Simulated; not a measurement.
Consider NaNiO2, space group C2/m.

```xyz
8
Lattice="2.6650 -1.4300 0.0000 5.3300 2.8600 0.0000 0.7073 1.4300 5.2360" Properties=species:S:1:pos:R:3 pbc="T T T"
Na    1.6862    0.0000    2.6180
Na    4.3512    1.4300    2.6180
Ni    0.0000    0.0000    0.0000
Ni    2.6650    1.4300    0.0000
O     5.2554    2.8600    4.1626
O     2.5904    1.4300    4.1626
O     3.4469    0.0000    1.0734
O     6.1119    1.4300    1.0734
```

Method: PBEsol with U = 6 eV on Ni d; plane-wave spin-polarised DFT, collinear, default PAW files, self-consistent single point. Run with cutoff 420 eV, 11×6×5 k-mesh, Fermi-Dirac occupations, smearing width 0.05 eV, search for lower states off, initial order antiferro q=(0,1/2,1/2) +-, supercell matrix ([1, 0, 0], [0, 2, 0], [0, 1, 1]), start orbitals matrices of the lowest run so far, starting moments 0 0 2 -2 0 0 0 0 μB. Functional: PBEsol with U = 6 eV on Ni d. The cell is a database entry; whether it is the phase that this substance takes at low temperature was not checked, so the results belong to this structure alone. The program's own search for lower states was off in the run that this rests on.

**Question.** Predict the site moment.

Opposed moments of equal size cancel, so the cell has no net moment. Symmetry leaves 3 kinds of site among the 8 atoms, and equivalent atoms carry values of equal size. Of the site moment by atom, the largest in size is 1.11 μB, on Ni3.

Site moment by atom:

```tsv
atom	site moment (μB)
Na1	0.00
Na2	0.00
Ni3	1.11
Ni4	-1.11
O5	-0.06
O6	0.06
O7	-0.06
O8	0.06
```

Measured cost: 38 s on 4 threads of Arm Neoverse V2, shared host (SCF, PBEsol+U, spin-polarised, NaNiO2, 8 atoms, k-mesh 11×6×5, cutoff 420 eV).

[Logs and program files are shortened in this print: banners, set-up blocks, solver, clock and traceback lines can be left out without a mark of their own.]

[Logs are printed without paths, hosts, clocks, repeated set-up lines and the standing remarks that a program may print on its own settings, such as how far it seeks lower states.]

[Hosts, paths, dates, database ids (printed as entryN), source tags and the programs' standing remarks are cut or masked in the printed files.]

[Where a cell is said to come from a database of computed structures, the database is the Materials Project.]
